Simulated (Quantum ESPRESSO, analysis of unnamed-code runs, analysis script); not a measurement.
# Be_In in InP (F-43m): levels and formation energies (Quantum ESPRESSO)

Aim: transition levels and formation energies of Be_In in InP (F-43m), from a cell of 54 host atoms with 1 In taken out and 1 Be put in.

Calculated with Quantum ESPRESSO 7.5; Quantum ESPRESSO plane-wave DFT, PBEsol, GBRV 1.5 PBEsol potentials.

## (1) The structure

The cell holds 54 atoms: 26 In, 27 P and 1 Be. Cell: a = 12.427 Å, b = 12.427 Å, c = 12.427 Å, α = 60.0°, β = 60.0°, γ = 60.0°. It derives from InP (space group F-43m). Nearest the centre at fractional (0.333, 0.667, 0.667): Be35 at 0.00 Å, P30 at 2.54 Å, P34 at 2.54 Å, P36 at 2.54 Å, P18 at 2.54 Å, In47 at 4.14 Å, In51 at 4.14 Å, In53 at 4.14 Å.

Coordinates:

```xyz
54
Lattice="0.0000 8.7870 8.7870 8.7870 0.0000 8.7870 8.7870 8.7870 0.0000" Properties=species:S:1:pos:R:3 pbc="T T T"
In    0.0000    0.0000    0.0000
P     1.4645    1.4645    1.4645
In    2.9290    2.9290    0.0000
P     4.3935    4.3935    1.4645
In    5.8580    5.8580    0.0000
P     7.3225    7.3225    1.4645
In    2.9290    0.0000    2.9290
P     4.3935    1.4645    4.3935
In    5.8580    2.9290    2.9290
P     7.3225    4.3935    4.3935
In    8.7870    5.8580    2.9290
P    10.2515    7.3225    4.3935
In    5.8580    0.0000    5.8580
P     7.3225    1.4645    7.3225
In    8.7870    2.9290    5.8580
P    10.2515    4.3935    7.3225
In   11.7160    5.8580    5.8580
P    13.1805    7.3225    7.3225
In    0.0000    2.9290    2.9290
P     1.4645    4.3935    4.3935
In    2.9290    5.8580    2.9290
P     4.3935    7.3225    4.3935
In    5.8580    8.7870    2.9290
P     7.3225   10.2515    4.3935
In    2.9290    2.9290    5.8580
P     4.3935    4.3935    7.3225
In    5.8580    5.8580    5.8580
P     7.3225    7.3225    7.3225
In    8.7870    8.7870    5.8580
P    10.2515   10.2515    7.3225
In    5.8580    2.9290    8.7870
P     7.3225    4.3935   10.2515
In    8.7870    5.8580    8.7870
P    10.2515    7.3225   10.2515
Be   11.7160    8.7870    8.7870
P    13.1805   10.2515   10.2515
In    0.0000    5.8580    5.8580
P     1.4645    7.3225    7.3225
In    2.9290    8.7870    5.8580
P     4.3935   10.2515    7.3225
In    5.8580   11.7160    5.8580
P     7.3225   13.1805    7.3225
In    2.9290    5.8580    8.7870
P     4.3935    7.3225   10.2515
In    5.8580    8.7870    8.7870
P     7.3225   10.2515   10.2515
In    8.7870   11.7160    8.7870
P    10.2515   13.1805   10.2515
In    5.8580    5.8580   11.7160
P     7.3225    7.3225   13.1805
In    8.7870    8.7870   11.7160
P    10.2515   10.2515   13.1805
In   11.7160   11.7160   11.7160
P    13.1805   13.1805   13.1805
```

Known beforehand: the electronic dielectric constant, 17.67, and the static one, 20.75, from a response run on this crystal (DFPT, PBEsol, ph.x of Quantum ESPRESSO) at that run's own cell.

The cell's shortest repeat is 12.4 Å.

## (2) Quantum ESPRESSO: the charge states

Each charge needs its own total energy at its own relaxed structure. These runs start from structures relaxed at a lower cutoff in the same cell. A uniform background keeps charged cells neutral.

Method: Quantum ESPRESSO plane-wave DFT, PBEsol, GBRV 1.5 PBEsol potentials. One state in full; the table below says how the others differ.

Input file pw.in:

```
&CONTROL
  calculation = 'relax'
  prefix = 'pwscf'
  outdir = './tmp'
  pseudo_dir = './pseudo'
  tprnfor = .true.
  disk_io = 'low'
  nstep = 70
  forc_conv_thr = 0.00097
  etot_conv_thr = 0.0001
/
&SYSTEM
  ibrav = 0
  nat = 54
  ntyp = 3
  ecutwfc = 40
  ecutrho = 324
  nbnd = 243
  occupations = 'fixed'
  tot_charge = -1
  nosym = .true.
/
&ELECTRONS
  conv_thr = 5d-08
  electron_maxstep = 100
  mixing_beta = 0.5
/
&IONS
  ion_dynamics = 'bfgs'
/
ATOMIC_SPECIES
In   114.8180 in_pbesol_v1.4.uspp.F.UPF
P     30.9738 p_pbesol_v1.5.uspp.F.UPF
Be     9.0122 be_pbesol_v1.4.uspp.F.UPF
CELL_PARAMETERS angstrom
   0.0000000000    8.7869949912    8.7869949912
   8.7869949912    0.0000000000    8.7869949912
   8.7869949912    8.7869949912    0.0000000000
ATOMIC_POSITIONS crystal
In     0.0005972389   -0.0004340071   -0.0004185471
P      0.0834527281    0.0831492677    0.0830970742
[... 10 atom lines left out ...]
In     0.0052299815    0.6686380914   -0.0083987152
[... 3 atom lines left out ...]
In     0.0046662653    0.6691629534    0.6689246196
P      0.1105168903    0.7420078415    0.7412542520
[... 4 atom lines left out ...]
In     0.3356967468   -0.0100376890    0.6689470750
[... 1 atom line left out ...]
In     0.3352074951    0.3383357861   -0.0083902968
[... 4 atom lines left out ...]
P      0.4081315064    0.4432444843    0.7411933901
In     0.3355914020    0.6685630514   -0.0090415699
[... 1 atom line left out ...]
In     0.3358755594    0.6692617850    0.3379193946
P      0.4086585444    0.7419965647    0.4434780202
Be     0.3324817718    0.6652216254    0.6654091370
P      0.4067656808    0.7387188528    0.7398420759
[... 16 atom lines left out ...]
In     0.6578066557    0.6685090569    0.6688027429
P      0.7510948056    0.7485574810    0.7486179477
K_POINTS crystal
1
0.25 0.25 0.25 1.0
```

Input file pp_potential.in:

```
&INPUTPP
  prefix = 'pwscf'
  outdir = './tmp'
  filplot = 'potential.dat'
  plot_num = 11
/
&PLOT
  nfile = 1
  filepp(1) = 'potential.dat'
  iflag = 3
  output_format = 6
  fileout = 'potential.cube'
/
```

On the command line:

```console
$ OMP_NUM_THREADS=1 mpirun -n 4 pw.x -in pw.in > pw.out
$ OMP_NUM_THREADS=1 mpirun -n 4 pp.x -in pp_potential.in > pp_potential.out
```

Output:

```text
[shortened: banners, details of potentials and solvers, and blank lines are left out]
     one sub-group per band group will be used
     scalapack distributed-memory algorithm (size of sub-group:  2*  2 procs)
     bravais-lattice index     =            0
     lattice parameter (alat)  =      23.4830  a.u.
     unit-cell volume          =    9156.8844 (a.u.)^3
     number of atoms/cell      =           54
     number of atomic types    =            3
     number of electrons       =       478.00
     number of Kohn-Sham states=          243
     kinetic-energy cutoff     =      40.0000  Ry
     charge density cutoff     =     324.0000  Ry
     scf convergence threshold =      5.0E-08
     mixing beta               =       0.5000
     number of iterations used =            8  plain     mixing
     energy convergence thresh.=      1.0E-04
     force convergence thresh. =      9.7E-04
     Exchange-correlation= SLA  PW   PSX  PSC
                           (   1   4  10   8   0   0   0)
     nstep                     =           70
     crystal axes: (cart. coord. in units of alat)
               a(1) = (   0.000000   0.707107   0.707107 )
               a(2) = (   0.707107   0.000000   0.707107 )
               a(3) = (   0.707107   0.707107   0.000000 )
     PseudoPot. # 1 for In read from file:
     in_pbesol_v1.4.uspp.F.UPF
     Pseudo is Ultrasoft + core correction, Zval = 13.0
[...]
PseudoPot. # 2 for P  read from file:
     p_pbesol_v1.5.uspp.F.UPF
     Pseudo is Ultrasoft + core correction, Zval =  5.0
[...]
PseudoPot. # 3 for Be read from file:
     be_pbesol_v1.4.uspp.F.UPF
     Pseudo is Ultrasoft, Zval =  4.0
[...]
k = 0.1768 0.1768 0.1768 ( 39156 PWs)   bands (ev):
   -92.0608  -7.6186  -7.6155  -7.6154  -7.6097  -7.5991  -7.5988  -7.5921
[...]
highest occupied, lowest unoccupied level (ev):     6.7075    8.0446
!    total energy              =   -3908.73079275 Ry
     estimated scf accuracy    <       0.00000002 Ry
[...]
convergence has been achieved in  13 iterations
     Forces acting on atoms (cartesian axes, Ry/au):
     atom    1 type  1   force =     0.00020439   -0.00002680   -0.00005557
[...]
Total force =     0.004486     Total SCF correction =     0.000586
[...]
number of scf cycles    =   1
     number of bfgs steps    =   0
     energy             new  =   -3908.7307927530 Ry
     new trust radius        =       0.0014511682 bohr
[...]
ATOMIC_POSITIONS (crystal)
In               0.0005886043       -0.0004287193       -0.0004115263
[...]
Self-consistent Calculation
[...]
k = 0.1768 0.1768 0.1768 ( 39156 PWs)   bands (ev):
   -92.0615  -7.6187  -7.6157  -7.6157  -7.6100  -7.5992  -7.5990  -7.5922
[...]
highest occupied, lowest unoccupied level (ev):     6.7073    8.0449
!    total energy              =   -3908.73083074 Ry
[...]
convergence has been achieved in   6 iterations
     Forces acting on atoms (cartesian axes, Ry/au):
     atom    1 type  1   force =     0.00023986   -0.00001336   -0.00002614
[...]
Total force =     0.003569     Total SCF correction =     0.000054
[...]
bfgs converged in   3 scf cycles and   2 bfgs steps
[...]
End of BFGS Geometry Optimization
     Final energy             =   -3908.7308307354 Ry
[...]
ATOMIC_POSITIONS (crystal)
In               0.0005787897       -0.0004221657       -0.0004038022
[...]
JOB DONE.
```

Run time: 9 min. Hardware: 4 MPI ranks of Arm Neoverse V2, shared host; peak memory 4.8 GiB; 36 min of CPU time.

The runs, on 4 MPI ranks of Arm Neoverse V2, shared host:

```csv
charge,moment held (μB),k-points,occupations,outcome,force calls,largest force component (eV/Å),time
−1,no spin,"one point at (¼, ¼, ¼)",fixed,converged,3,0.025,9 min
−1,no spin,2×2×2 shifted by half a step,fixed,converged,1,0.11,14 min
0,1,"one point at (¼, ¼, ¼)",fixed,converged,1,0.019,8.6 min
0,1,2×2×2 shifted by half a step,fixed,converged,1,0.14,30 min
```

## (3) Corrections and levels

A charged cell interacts with its periodic copies and the background. The energy of a point charge, screened by the host's static dielectric constant, removes the leading part. The potential at far atoms (Gaussian weight of 0.7 Å), less the host's and less the model's, gives a shift, which enters times the charge.

The host is the defect-free supercell at the same k-points; band edges come from the unit cell, dense mesh. Chemical potentials: Be (hcp), In (body-centred tetragonal) and P (black phosphorus), in the same program.

Quantum ESPRESSO, by state, in eV:

```csv
charge,moment (μB),"energy over the host, electrons at the valence top",point-charge term,shift at far sites,its spread,correction
−1,0,1430.22,0.090,-0.132,0.034,0.222
0,1,1430.62,0.000,-0.178,0.030,0.000
```

Potentials at atomic sites for charge −1, some of the atoms:

```csv
atom,"distance from the model charge, at the starting site (Å)",potential less the host's (eV),point-charge model (eV)
P36,2.218,0.188,0.137
P30,2.268,0.144,0.131
In17,4.055,-0.126,0.008
In13,4.058,-0.141,0.008
In5,4.063,-0.141,0.008
In29,4.065,-0.126,0.008
P6,4.846,-0.141,-0.013
P8,4.847,-0.144,-0.013
P48,4.848,-0.140,-0.013
P4,4.852,-0.143,-0.013
In3,5.850,-0.203,-0.030
In39,5.851,-0.204,-0.030
P54,6.374,-0.111,-0.025
P20,6.379,-0.109,-0.025
In11,7.170,-0.198,-0.030
In41,7.173,-0.183,-0.030
P44,7.605,-0.174,-0.037
P38,7.608,-0.174,-0.037
```

Levels between the charges obtained, the lowest state of each, in eV from the valence top:

```csv
level,corrected,uncorrected
(0/−1),-0.178,-0.400
```

Limit set by the element alone; other compounds of these elements are not counted. Chemical potentials from the elements' reference states: In 0.00 eV, P -0.42 eV, Be 0.00 eV. Formation energy by charge state (In-rich; gap 0.60 eV):

```csv
charge,at valence top (eV),at conduction bottom (eV),correction included (eV)
0,0.86,0.86,0.00
−1,0.68,0.09,0.22
```

```
Fermi level (eV)  lowest formation energy (eV)
            0.00                          0.68
            0.05                          0.63
            0.11                          0.58
            0.16                          0.52
            0.22                          0.47
            0.27                          0.41
            0.33                          0.36
            0.38                          0.30
            0.44                          0.25
            0.49                          0.19
            0.54                          0.14
            0.60                          0.09
```

Limit set by the element alone; other compounds of these elements are not counted. Chemical potentials from the elements' reference states: P 0.00 eV, In -0.42 eV, Be 0.00 eV. Formation energy by charge state (P-rich; gap 0.60 eV):

```csv
charge,at valence top (eV),at conduction bottom (eV),correction included (eV)
0,0.44,0.44,0.00
−1,0.26,-0.34,0.22
```

(Fermi level (eV), lowest formation energy (eV)): (0.00, 0.26), (0.05, 0.21), (0.11, 0.15), (0.16, 0.10), (0.22, 0.05), (0.27, -0.01), (0.33, -0.06), (0.38, -0.12), (0.44, -0.17), (0.49, -0.23), (0.54, -0.28), (0.60, -0.34)

## (4) Results

```yaml
gap_of_the_host: 0.60 eV
formation_energy_at_charge_minus_1_fermi_level_at_the_valence_top_the_exchanged_atoms_from_their_elements: 0.68 eV
```

**Reading.** With Quantum ESPRESSO, Be_In has no stable level inside the gap between charges −1 and 0 (the lowest state changes at (0/−1) -0.18 eV), in a gap of 0.60 eV. The largest correction, 0.222 eV at charge −1, is 0.090 eV from the point charge and 0.132 eV from the shift. Of the steps between neighbouring charges, (0/−1) (-0.18 eV) lies outside the gap. Where such a step puts a carrier into a host band, it costs more at these k-points than at the band edge (no band-filling term is applied), and its value means little; where the carrier stays bound, the too small gap or a large relaxation puts the step outside. At charge 0 the farther half of the atoms holds 50 % of the site moments, so the unpaired carrier is spread over the cell. At charge 0 the lowest empty level stands within 0.1 eV of the host's valence top or under it, so that hole isn't clearly bound. The electronic dielectric constant is large, as this functional gives it for small gaps; were it smaller, the point-charge term would grow. At the relaxations' single k-point the defect-free supercell missed the unit cell's energy by 0.09 eV an atom, so the energies were taken again on a 2×2×2 mesh, where forces reach 0.14 eV/Å: the structures are not quite minima there. Under P-rich conditions the lowest formation energy of the charges run is negative for Fermi levels from 0.26 to 0.60 eV. The foreign element is taken from its own standard phase; compounds that it forms with the host's elements would lower its chemical potential, for oxides and fluorides by several eV, and raise these energies as much. Keep in mind: PBEsol makes the gap too small and tends to spread out bound carriers; spin–orbit coupling, which can matter with heavy atoms, is left out; force components of up to 0.14 eV/Å remain in a run at the final settings.

[Logs are printed without paths, hosts, clocks, repeated set-up lines and the standing remarks that a program may print on its own settings, such as how far it seeks lower states.]

[Hosts, paths, dates, database ids (printed as entryN), source tags and the programs' standing remarks are cut or masked in the printed files.]

[Where a table of states has a column of steps, it counts the stored structures, which are thinned; the runs took as many ionic steps or more.]

[For some hosts the program warned that the k-mesh of the response run may be too coarse for force constants and the static dielectric constant; such warnings are not shown here.]
